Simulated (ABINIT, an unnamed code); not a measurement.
# Excitons of MgH2 (P4_2/mnm) on ever denser meshes, part 2 of 3

Aim: follow the lowest exciton of MgH2 (P4_2/mnm) as the mesh is refined.

ABINIT 10.8.3 and the unnamed code; PBE and many-body steps on it, plane waves. Known limits of the many-body steps: not at the basis limit; coarse k mesh; bindings not settled in the k mesh.

So far. Step 4 (Self-energy, 4×4×4 mesh, 97 bands, screening to 119.7 …): The gap on the mesh goes from 3.90 eV to 5.87 eV, a correction of +1.97 eV. Step 5 (Excitons): The lowest state lies at 5.919 eV, 0.719 eV under the direct gap.

### Step 6. Triplet (no exchange term)

Level of this step: Bethe-Salpeter equation on PBE with a scissors shift, plane waves, norm-conserving pseudopotentials (ABINIT).

Contents of run.abi:

```
acell 3*1.0 Angstrom
rprim 
  4.516800000000 0.000000000000 0.000000000000
  0.000000000000 4.516800000000 0.000000000000
  0.000000000000 0.000000000000 3.020500000000
ntypat 2
znucl 12 1
natom 6
typat 1 1 2 2 2 2
xred 
  0.000000000000 0.000000000000 0.000000000000
  0.500000000000 0.500000000000 0.500000000000
  0.306000000000 0.306000000000 0.000000000000
  0.194000000000 0.806000000000 0.500000000000
  0.694000000000 0.694000000000 0.000000000000
  0.806000000000 0.194000000000 0.500000000000
pp_dirpath "pseudos"
pseudos "Mg.upf, H.upf"
ecut 38
ngkpt 4 4 4
nshiftk 1
shiftk 0 0 0
kptopt 1
chksymbreak 0
istwfk *1
occopt 1
irdwfk 1
optdriver 99
bs_calctype 1
mbpt_sciss 1.973 eV
bs_loband 9
nband 16
bs_exchange_term 0
bs_coulomb_term 11
bs_coupling 0
bs_algorithm 1
bs_freq_mesh 0 11 0.1 eV
zcut 0.15 eV
ecuteps 4
ecutwfn 19
inclvkb 2
irdscr 1
indata_prefix "in"
outdata_prefix "out"
tmpdata_prefix "tmp"
```

Launch:

```bash
> OMP_NUM_THREADS=1 mpirun -n 8 abinit run.abi > log
```

Numbers of over 12 decimals in the logs are rounded to 6 here.

The program printed:

```text
.Version 10.8.3 of ABINIT. v10.8.2 released Aug 2026.

 Symmetries : space group P4_2/m n m (#136); Bravais tP (primitive tetrag.)
[... echo of the input left out ...]
== DATASET  1 ==================================================================
-   mpi_nproc: 8, omp_nthreads: 1 (-1 if OMP is not activated)

--- !DatasetInfo
iteration_state: {dtset: 1, }
dimensions: {natom: 6, nkpt: 18, mband: 16, nsppol: 1, nspinor: 1, nspden: 1, mpw: 1663, }
cutoff_energies: {ecut:  19.0, pawecutdg:  -1.0, }
electrons: {nelect:   2.40000000E+01, charge:   0.00000000E+00, occopt:   1.00000000E+00, tsmear:   1.00000000E-02, }

 Exciton: Calculation of dielectric properties by solving the Bethe-Salpeter equation
 in frequency domain and reciprocal space on a transitions basis set.
 Based on a program developed by L. Reining, V. Olevano, F. Sottile,
 S. Albrecht, and G. Onida. Incorporated in ABINIT by M. Giantomassi.

.Using double precision arithmetic ; gwpc =  8

[... cell and pseudopotentials left out ...]
--------------------------------------------------------------------------------

 ==== K-mesh for the wavefunctions ====
 Number of points in the irreducible wedge :    18
[... list of points left out ...]
 Together with 16 symmetry operations and time-reversal symmetry
 yields    64 points in the full Brillouin Zone.

 ==== Q-mesh for the screening function ====
 Number of points in the irreducible wedge :    18
[... list of points left out ...]
 Together with 16 symmetry operations and time-reversal symmetry
 yields    64 points in the full Brillouin Zone.

 vcoul_init : cutoff-mode = AUXILIARY_FUNCTION
 q-points for optical limit:   1
     1)      0.000010    0.000020    0.000030
 setmesh: FFT mesh size selected  =    30x   30x   20
[...]
average of density, n =  0.057499
 r_s =    1.6072
 omega_plasma =   23.1306 [eV]

. Writing resonant excitonic Hamiltonian on file out_BSR; file size=   0.01 [Gb].
 Direct diagonalization of the resonant excitonic Hamiltonian, Matrix size= 1024
. Using LAPACK sequential version.
 Excitonic eigenvalues in eV up to n=   32
   5.83611   5.87563   5.94781   5.96757   5.97506   5.97906   5.98464   6.02744
   6.09116   6.09776   6.12580   6.12966   6.17453   6.18755   6.18969   6.19965
   6.31734   6.33643   6.35401   6.37280   6.50516   6.50925   6.51850   6.52448
   6.53502   6.53735   6.53837   6.54969   6.55168   6.55435   6.56389   6.56790

 First excitonic eigenvalue=    5.84 [eV]
 Last  excitonic eigenvalue=   17.46 [eV]

 GW  direct gap       6.64  0.00 [eV]
 EXC direct gap       5.84  0.00 [eV]
 EXC binding energy   0.80  0.00 [eV]

 Excitonic eigenvalues up to the GW energy gap [eV]
  1 (  5.84  0.00)
  2 (  5.88  0.00)
  3 (  5.95  0.00)
[...]
36 (  6.59  0.00)
 37 (  6.60  0.00)

 Macroscopic dielectric function:
 omega [eV] <KS_RPA_nlf>  <GW_RPA_nlf>  <BSE>
   0.0000   3.7423   0.0000   3.0964   0.0000   3.6206   0.0000
   0.1000   3.7430   0.0021   3.0967   0.0009   3.6212   0.0017
   0.2000   3.7451   0.0042   3.0976   0.0018   3.6229   0.0035
[...]
0.8000   3.7876   0.0173   3.1158   0.0074   3.6584   0.0144
   0.9000   3.7999   0.0197   3.1211   0.0083   3.6686   0.0163

 Writing KS-RPA macroscopic dielectric function without local fields to file: out_RPA_NLF_MDF
 Writing GW-RPA macroscopic dielectric function without local fields to file: out_GW_NLF_MDF
 Writing EXC Macroscopic dielectric function to file: out_EXC_MDF

== END DATASET(S) ==============================================================
================================================================================

 -outvars: echo values of variables after computation  --------
           etotal      0.0000000000E+00
            nband          16
             nkpt          18
          spgroup         136
 [... the other variables as echoed above ...]

 Calculation completed.
```

Hardware: 8 MPI ranks of Arm Neoverse V1, shared host.

The lowest triplet lies at 5.836 eV; without spin-orbit coupling triplets are dark, so no spectrum is read.

### Step 7. Beyond Tamm-Dancoff

run.abi, as its differences from that of step 6:

```diff
@@ -32,5 +32,5 @@
 nband 16
-bs_exchange_term 0
+bs_exchange_term 1
 bs_coulomb_term 11
-bs_coupling 0
+bs_coupling 1
 bs_algorithm 1
```

The program printed:

```text
.Version 10.8.3 of ABINIT. v10.8.2 released Aug 2026.

 Symmetries : space group P4_2/m n m (#136); Bravais tP (primitive tetrag.)
[... echo of the input left out ...]
== DATASET  1 ==================================================================
-   mpi_nproc: 8, omp_nthreads: 1 (-1 if OMP is not activated)

--- !DatasetInfo
iteration_state: {dtset: 1, }
dimensions: {natom: 6, nkpt: 18, mband: 16, nsppol: 1, nspinor: 1, nspden: 1, mpw: 1663, }
cutoff_energies: {ecut:  19.0, pawecutdg:  -1.0, }
electrons: {nelect:   2.40000000E+01, charge:   0.00000000E+00, occopt:   1.00000000E+00, tsmear:   1.00000000E-02, }

 Exciton: Calculation of dielectric properties by solving the Bethe-Salpeter equation
 in frequency domain and reciprocal space on a transitions basis set.
 Based on a program developed by L. Reining, V. Olevano, F. Sottile,
 S. Albrecht, and G. Onida. Incorporated in ABINIT by M. Giantomassi.

.Using double precision arithmetic ; gwpc =  8

[... cell and pseudopotentials left out ...]
--------------------------------------------------------------------------------

 ==== K-mesh for the wavefunctions ====
 Number of points in the irreducible wedge :    18
[... list of points left out ...]
 Together with 16 symmetry operations and time-reversal symmetry
 yields    64 points in the full Brillouin Zone.

 ==== Q-mesh for the screening function ====
 Number of points in the irreducible wedge :    18
[... list of points left out ...]
 Together with 16 symmetry operations and time-reversal symmetry
 yields    64 points in the full Brillouin Zone.

 vcoul_init : cutoff-mode = AUXILIARY_FUNCTION
 q-points for optical limit:   1
     1)      0.000010    0.000020    0.000030
 setmesh: FFT mesh size selected  =    30x   30x   20
[...]
q = (  0.000000  0.000000  0.908443) [r.l.u.]
 q = (  1.358469  0.000000  0.000000) [r.l.u.]
 q = (  0.000000  1.358469  0.000000) [r.l.u.]
 q = (  0.000000  0.000000  0.908443) [r.l.u.]
 Number of electrons calculated from density =   23.9111; Expected =   24.0000
 average of density, n =  0.057499
 r_s =    1.6072
 omega_plasma =   23.1306 [eV]

. Writing resonant excitonic Hamiltonian on file out_BSR; file size=   0.01 [Gb].
. Writing coupling excitonic Hamiltonian on file out_BSC; file size=   0.01 [Gb].
. Direct diagonalization of the full excitonic Hamiltonian, Matrix size= 2048
. Using LAPACK sequential version to solve FHv = ev with H positive definite.
 First excitonic eigenvalue:    5.92 [eV].
 Last  excitonic eigenvalue:   17.46 [eV].

 GW  direct gap       6.64  0.00 [eV]
 EXC direct gap       5.92  0.00 [eV]
 EXC binding energy   0.72  0.00 [eV]

 Excitonic eigenvalues up to the GW energy gap [eV]
*** (  5.92  0.00)
*** (  5.95  0.00)
*** (  6.00  0.00)
[...]
*** (  6.60  0.00)
*** (  6.60  0.00)

 Macroscopic dielectric function:
 omega [eV] <KS_RPA_nlf>  <GW_RPA_nlf>  <BSE>
   0.0000   3.7423   0.0000   3.0964   0.0000   3.4387  -0.0000
   0.1000   3.7430   0.0021   3.0967   0.0009   3.4391   0.0015
   0.2000   3.7451   0.0042   3.0976   0.0018   3.4406   0.0030
[...]
0.8000   3.7876   0.0173   3.1158   0.0074   3.4706   0.0122
   0.9000   3.7999   0.0197   3.1211   0.0083   3.4792   0.0138

 Writing KS-RPA macroscopic dielectric function without local fields to file: out_RPA_NLF_MDF
 Writing GW-RPA macroscopic dielectric function without local fields to file: out_GW_NLF_MDF
 Writing EXC Macroscopic dielectric function to file: out_EXC_MDF

== END DATASET(S) ==============================================================
================================================================================

 -outvars: echo values of variables after computation  --------
           etotal      0.0000000000E+00
            nband          16
             nkpt          18
          spgroup         136
 [... the other variables as echoed above ...]

 Calculation completed.
```

Hardware: 8 MPI ranks.

This step gave:

```yaml
direct_gap_of_the_transition_levels: 6.638 eV
transitions_in_the_window: 1024
lowest_state: 5.92 eV
binding_of_the_lowest_state_below_the_direct_gap: 0.7184 eV
coulomb_term_of_one_mesh_cell: 0.7083 eV
```

The binding is 1.0 times the screened Coulomb term of one mesh cell (0.71 eV), so it is not shown settled.

The lowest state lies at 5.920 eV, 0.718 eV under the direct gap.

Mean over the three Cartesian directions of q; broadening 0.15 eV; transition window only. Limits: finite bands, cutoff and mesh; coarse k mesh; exciton not shown settled in the k mesh. ε₂ against photon energy; read off at these points:

| photon energy (eV) | BSE | no electron-hole interaction | Kohn-Sham, no shift |
| --- | --- | --- | --- |
| 0.000 | 0 | 0 | 0 |
| 0.250 | 0.00372 | 0.00225 | 0.00525 |
| 0.500 | 0.00747 | 0.00453 | 0.0106 |
| 0.750 | 0.0114 | 0.0069 | 0.0162 |
| 1.000 | 0.0155 | 0.00933 | 0.0221 |
| 1.250 | 0.0198 | 0.0119 | 0.0286 |
| 1.500 | 0.0245 | 0.0146 | 0.0358 |
| 1.750 | 0.0296 | 0.0174 | 0.0439 |
| 2.000 | 0.0354 | 0.0205 | 0.0532 |
| 2.250 | 0.0419 | 0.0239 | 0.0643 |
| 2.500 | 0.0494 | 0.0276 | 0.0777 |
| 2.750 | 0.0581 | 0.0318 | 0.0944 |
| 3.000 | 0.0684 | 0.0365 | 0.116 |
| 3.250 | 0.0809 | 0.0420 | 0.144 |
| 3.500 | 0.0962 | 0.0482 | 0.184 |
| 3.750 | 0.116 | 0.0556 | 0.245 |
| 4.000 | 0.141 | 0.0643 | 0.348 |
| 4.250 | 0.174 | 0.0748 | 0.580 |
| 4.500 | 0.221 | 0.0878 | 1.36 |
| 4.750 | 0.290 | 0.104 | 3.09 |
| 5.000 | 0.398 | 0.126 | 2.63 |
| 5.250 | 0.598 | 0.155 | 3.22 |
| 5.500 | 1.04 | 0.196 | 4.51 |
| 5.750 | 2.74 | 0.260 | 11.4 |
| 5.800 | 3.39 | 0.276 | 13.4 |
| 6.000 | 6.42 | 0.369 | 11.5 |
| 6.250 | 6.21 | 0.628 | 12.2 |
| 6.500 | 7.49 | 1.55 | 9.63 |
| 6.750 | 18.5 | 3.11 | 8.24 |
| 6.900 | 23.0 | 2.70 | 5.15 |
| 7.000 | 15.5 | 2.71 | 3.95 |
| 7.250 | 6.72 | 3.20 | 4.49 |
| 7.500 | 6.79 | 4.96 | 5.24 |
| 7.750 | 6.37 | 12.2 | 4.39 |
| 7.800 | 5.64 | 13.9 | 4.32 |
| 8.000 | 4.73 | 11.4 | 3.56 |
| 8.250 | 2.84 | 12.4 | 3.31 |
| 8.500 | 2.50 | 9.44 | 2.89 |
| 8.750 | 3.00 | 7.82 | 1.94 |
| 9.000 | 2.62 | 3.83 | 1.46 |
| 9.250 | 2.00 | 4.63 | 1.45 |
| 9.500 | 1.68 | 5.14 | 1.38 |
| 9.750 | 1.61 | 4.34 | 1.08 |
| 10.000 | 1.20 | 3.44 | 0.841 |
| 10.250 | 0.823 | 3.36 | 0.654 |
| 10.500 | 0.800 | 2.84 | 0.502 |
| 10.750 | 0.629 | 1.83 | 0.276 |

### Step 8. Dielectric constant by perturbation theory

This step: unnamed code; DFT, PBE, linear response to an electric field, plane waves, PAW.

ε∞ sets how strongly the crystal screens. Perturbation theory gives it with local fields and without a sum over empty bands.

Contents of input.yaml:

```yaml
crystal:
  lattice:
    - [4.5168, 0.0, 0.0]
    - [0.0, 4.5168, 0.0]
    - [0.0, 0.0, 3.0205]
  atoms:
    - { symbol: Mg, position: [0.0, 0.0, 0.0] }
    - { symbol: Mg, position: [0.5, 0.5, 0.5] }
    - { symbol: H, position: [0.306, 0.306, 0.0] }
    - { symbol: H, position: [0.194, 0.806, 0.5] }
    - { symbol: H, position: [0.694, 0.694, 0.0] }
    - { symbol: H, position: [0.806, 0.194, 0.5] }
kpoints:
  mp_grid: { grid: [6, 6, 8] }
hamiltonian:
  xc: pbe
scf:
  occupations: { method: fixed }
dielectric: {}
```

Launch:

```bash
> dft run input.yaml --threads 8 --pin off --max-ram 14745MiB --backend cpu --events-out ev --progress --plain --runs-dir out
```

The program printed:

```text
Engine: dft, aarch64-unknown-linux-gnu
Pseudopotentials: kind: paw
Pseudopotential: Mg, paw, valence charge 10, recommended cutoff 420 eV (normal), Mg.paw
Pseudopotential: H, paw, valence charge 1, recommended cutoff 420 eV (normal), H.paw
Functional definition: PBE
  parameter kappa = 0.804
  parameter beta = 0.066725
  exchange = pbe_x(kappa = kappa, mu = beta*pi^2/3)
  correlation = pbe_c(beta = beta)
[...]
site 2:
[...]
site 3:
[...]
site 4:
[...]
0.00000    0.00000   -0.98548
    site 5:
        -0.93742    0.22564    0.00000
         0.22564   -0.93742    0.00000
         0.00000    0.00000   -0.98548
  Z* charge neutrality: 7.180e-4 e pre-enforcement
  solved inside a basis spanned on kpoints, on 6×6×8 k-points, its susceptibility summed on 8×8×12: ε∞ is read to err by 9.0e-3, Z* by 1.1e-2 e (field_mesh: kpoints solves on kpoints); Z* is corrected for what the basis lacks
[key lines of the parts left out:]
SCF converged after 6 iterations
Free energy (F): -3912.184559 eV
Fermi energy:    1.776463 eV
```

It took 8.1 s on 8 threads; peak memory 0.69 GiB; 57 s of CPU time.

The field response gives a mean ε∞ of 3.97, which the model screening below takes as its input.

### Step 9. Model screening

This step: ABINIT 10.8.3; Bethe-Salpeter equation on PBE with a scissors shift, plane waves, norm-conserving pseudopotentials.

run.abi, as its differences from that of step 7:

```diff
@@ -31,8 +31,8 @@
 bs_loband 9
-nband 16
+nband 18
 bs_exchange_term 1
-bs_coulomb_term 11
-bs_coupling 1
-bs_algorithm 1
-bs_freq_mesh 0 11 0.1 eV
+bs_coulomb_term 21
+bs_coupling 0
+bs_algorithm 2
+bs_freq_mesh 0 13 0.1 eV
 zcut 0.15 eV
@@ -41,3 +41,6 @@
 inclvkb 2
-irdscr 1
+mdf_epsinf 3.97
+irdden 1
+bs_haydock_niter 300
+bs_haydock_tol -0.02 0
 indata_prefix "in"
```

Launch:

```bash
> OMP_NUM_THREADS=1 mpirun -n 8 abinit run.abi > log
```

The program printed:

```text
.Version 10.8.3 of ABINIT. v10.8.2 released Aug 2026.

 Symmetries : space group P4_2/m n m (#136); Bravais tP (primitive tetrag.)
[... echo of the input left out ...]
== DATASET  1 ==================================================================
-   mpi_nproc: 8, omp_nthreads: 1 (-1 if OMP is not activated)

--- !DatasetInfo
iteration_state: {dtset: 1, }
dimensions: {natom: 6, nkpt: 18, mband: 18, nsppol: 1, nspinor: 1, nspden: 1, mpw: 1663, }
cutoff_energies: {ecut:  19.0, pawecutdg:  -1.0, }
[...]
0.1000   3.9003   0.0021   3.2287   0.0009   3.5939   0.0015
   0.2000   3.9025   0.0043   3.2296   0.0019   3.5953   0.0029
[...]
0.8000   3.9459   0.0177   3.2484   0.0076   3.6250   0.0120
   0.9000   3.9585   0.0201   3.2538   0.0086   3.6335   0.0136

== END DATASET(S) ==============================================================
================================================================================

 -outvars: echo values of variables after computation  --------
           etotal      0.0000000000E+00
            nband          18
             nkpt          18
          spgroup         136
 [... the other variables as echoed above ...]

 Calculation completed.
```

This step gave:

| Quantity | Value |
| --- | --- |
| direct gap of the transition levels | 6.638 eV |
| transitions in the window | 1536 |
| Coulomb term of one mesh cell | 0.6526 eV |

### Step 10. Empty states on the mesh, 4×4×6 mesh, 30 bands

This step: DFT, PBE, plane waves, norm-conserving pseudopotentials.

run.abi, as its differences from that of step 9:

```diff
@@ -19,28 +19,15 @@
 ecut 38
-ngkpt 4 4 4
+ngkpt 4 4 6
 nshiftk 1
-shiftk 0 0 0
-kptopt 1
+shiftk 0.11 0.21 0.31
+kptopt 3
 chksymbreak 0
+iscf -2
+irdden 1
 istwfk *1
-occopt 1
-irdwfk 1
-optdriver 99
-bs_calctype 1
-mbpt_sciss 1.973 eV
-bs_loband 9
-nband 18
-bs_exchange_term 1
-bs_coulomb_term 21
-bs_coupling 0
-bs_algorithm 2
-bs_freq_mesh 0 13 0.1 eV
-zcut 0.15 eV
-ecuteps 4
-ecutwfn 19
-inclvkb 2
-mdf_epsinf 3.97
-irdden 1
-bs_haydock_niter 300
-bs_haydock_tol -0.02 0
+nband 30
+nbdbuf 4
+tolwfr 1e-09
+nstep 60
+prtvol 0
 indata_prefix "in"
```

The program printed:

```text
.Version 10.8.3 of ABINIT. v10.8.2 released Aug 2026.

 Symmetries : space group P4_2/m n m (#136); Bravais tP (primitive tetrag.)
[... echo of the input left out ...]
== DATASET  1 ==================================================================
-   mpi_nproc: 8, omp_nthreads: 1 (-1 if OMP is not activated)

--- !DatasetInfo
iteration_state: {dtset: 1, }
dimensions: {natom: 6, nkpt: 96, mband: 30, nsppol: 1, nspinor: 1, nspden: 1, mpw: 4674, }
cutoff_energies: {ecut:  38.0, pawecutdg:  -1.0, }
[...]
-0.21691   -0.04018   -0.03540    0.00236    0.19544    0.20471    0.34393    0.35343
   0.39843    0.42851    0.50465    0.53441    0.53732    0.59676    0.64074    0.65388
   0.66103    0.72705    0.77028    0.80665    0.82022    0.83053
 prteigrs : prtvol=0 or 1, do not print more k-points.

== END DATASET(S) ==============================================================
================================================================================

 -outvars: echo values of variables after computation  --------
            nband          30
             nkpt          96
          spgroup         136
 [... the other variables as echoed above ...]

 Calculation completed.
```

Numbers from this step:

* gap: 3.948 eV
* k of the valence top: -0.2225, 0.0525, 0.0517
* k of the conduction bottom: -0.4725, -0.4475, -0.4483
* least direct gap: 4.726 eV
* k points computed: 96
* lowest point of the top converged band, above the valence top: 16.36 eV

On this mesh the gap is 3.948 eV.

### Step 11. Denser, shifted k mesh (4×4×6)

This step: Bethe-Salpeter equation on PBE with a scissors shift, plane waves, norm-conserving pseudopotentials.

run.abi, as its differences from that of step 10:

```diff
@@ -24,10 +24,23 @@
 chksymbreak 0
-iscf -2
+istwfk *1
+occopt 1
+irdwfk 1
+optdriver 99
+bs_calctype 1
+mbpt_sciss 1.973 eV
+bs_loband 9
+nband 18
+bs_exchange_term 1
+bs_coulomb_term 21
+bs_coupling 0
+bs_algorithm 2
+bs_freq_mesh 0 13 0.1 eV
+zcut 0.15 eV
+ecuteps 3
+ecutwfn 19
+inclvkb 2
+mdf_epsinf 3.97
 irdden 1
-istwfk *1
-nband 30
-nbdbuf 4
-tolwfr 1e-09
-nstep 60
-prtvol 0
+bs_haydock_niter 300
+bs_haydock_tol -0.02 0
 indata_prefix "in"
```

The program printed:

```text
.Version 10.8.3 of ABINIT. v10.8.2 released Aug 2026.

 Symmetries : space group P4_2/m n m (#136); Bravais tP (primitive tetrag.)
[... echo of the input left out ...]
== DATASET  1 ==================================================================
-   mpi_nproc: 8, omp_nthreads: 1 (-1 if OMP is not activated)

--- !DatasetInfo
iteration_state: {dtset: 1, }
dimensions: {natom: 6, nkpt: 96, mband: 18, nsppol: 1, nspinor: 1, nspden: 1, mpw: 1663, }
cutoff_energies: {ecut:  19.0, pawecutdg:  -1.0, }
[...]
0.1000   3.9019   0.0021   3.2307   0.0009   3.7267   0.0017
   0.2000   3.9040   0.0043   3.2316   0.0019   3.7284   0.0034
[...]
0.8000   3.9473   0.0176   3.2503   0.0076   3.7623   0.0138
   0.9000   3.9598   0.0200   3.2557   0.0086   3.7721   0.0156

== END DATASET(S) ==============================================================
================================================================================

 -outvars: echo values of variables after computation  --------
           etotal      0.0000000000E+00
            nband          18
             nkpt          96
          spgroup         136
 [... the other variables as echoed above ...]

 Calculation completed.
```

Numbers from this step:

```
direct gap of the transition levels : 6.698 eV
transitions in the window           : 2304
Coulomb term of one mesh cell       : 0.5701 eV
```

Mean over the three Cartesian directions of q; broadening 0.15 eV; transition window only. Limits: finite bands, cutoff and mesh; exciton not shown settled in the k mesh. The ε₂ by photon energy; read off at these points:

```csv
photon energy (eV),BSE,no electron-hole interaction,"Kohn-Sham, no shift"
0.00,0,0,0
0.50,0.00847,0.00467,0.0108
1.00,0.0175,0.00957,0.0225
1.50,0.0278,0.0149,0.0363
2.00,0.0402,0.0210,0.0538
2.50,0.0561,0.0283,0.0781
3.00,0.0779,0.0373,0.115
3.50,0.110,0.0491,0.179
4.00,0.160,0.0651,0.315
4.50,0.251,0.0885,0.812
5.00,0.443,0.125,3.95
5.50,1.02,0.190,6.56
6.00,5.64,0.333,12.3
6.10,9.31,0.384,12.8
6.50,15.2,0.884,8.22
6.90,17.1,3.59,5.83
7.00,16.1,4.07,5.36
7.50,5.92,6.79,5.54
8.00,3.62,12.6,3.96
8.10,3.40,12.7,3.73
8.50,3.00,8.00,2.78
9.00,2.30,5.28,2.28
9.50,1.62,5.41,1.86
10.00,1.19,3.89,1.62
10.50,0.988,2.73,1.12
11.00,0.954,2.27,0.984
11.50,0.677,1.88,0.684
12.00,0.500,1.59,0.494
12.50,0.428,1.12,0.325
13.00,0.282,0.969,0.236
```

(Part 2 of 3 ends here.)

[Paths, hosts, dates, memory and timing lines, banners, echoed tables and standing remarks are left out of the program output.]

[Logs are printed without paths, hosts, clocks, repeated set-up lines and the standing remarks that a program may print on its own settings, such as how far it seeks lower states.]

[Runs of the session that timed out or met a known fault of the program may be left out.]

[Hosts, paths, dates, database ids (printed as entryN), source tags and the programs' standing remarks are cut or masked in the printed files.]

[G0W0 gaps are taken among the corrected bands and points alone; a level outside them can change the order at an edge.]

[Where the unnamed code stands beside ABINIT at settings called matched, ABINIT's density can come from a denser mesh and the files from another edition; pairs whose starting gaps differed by over 0.03 eV were left out, so agreement reads better than it is.]
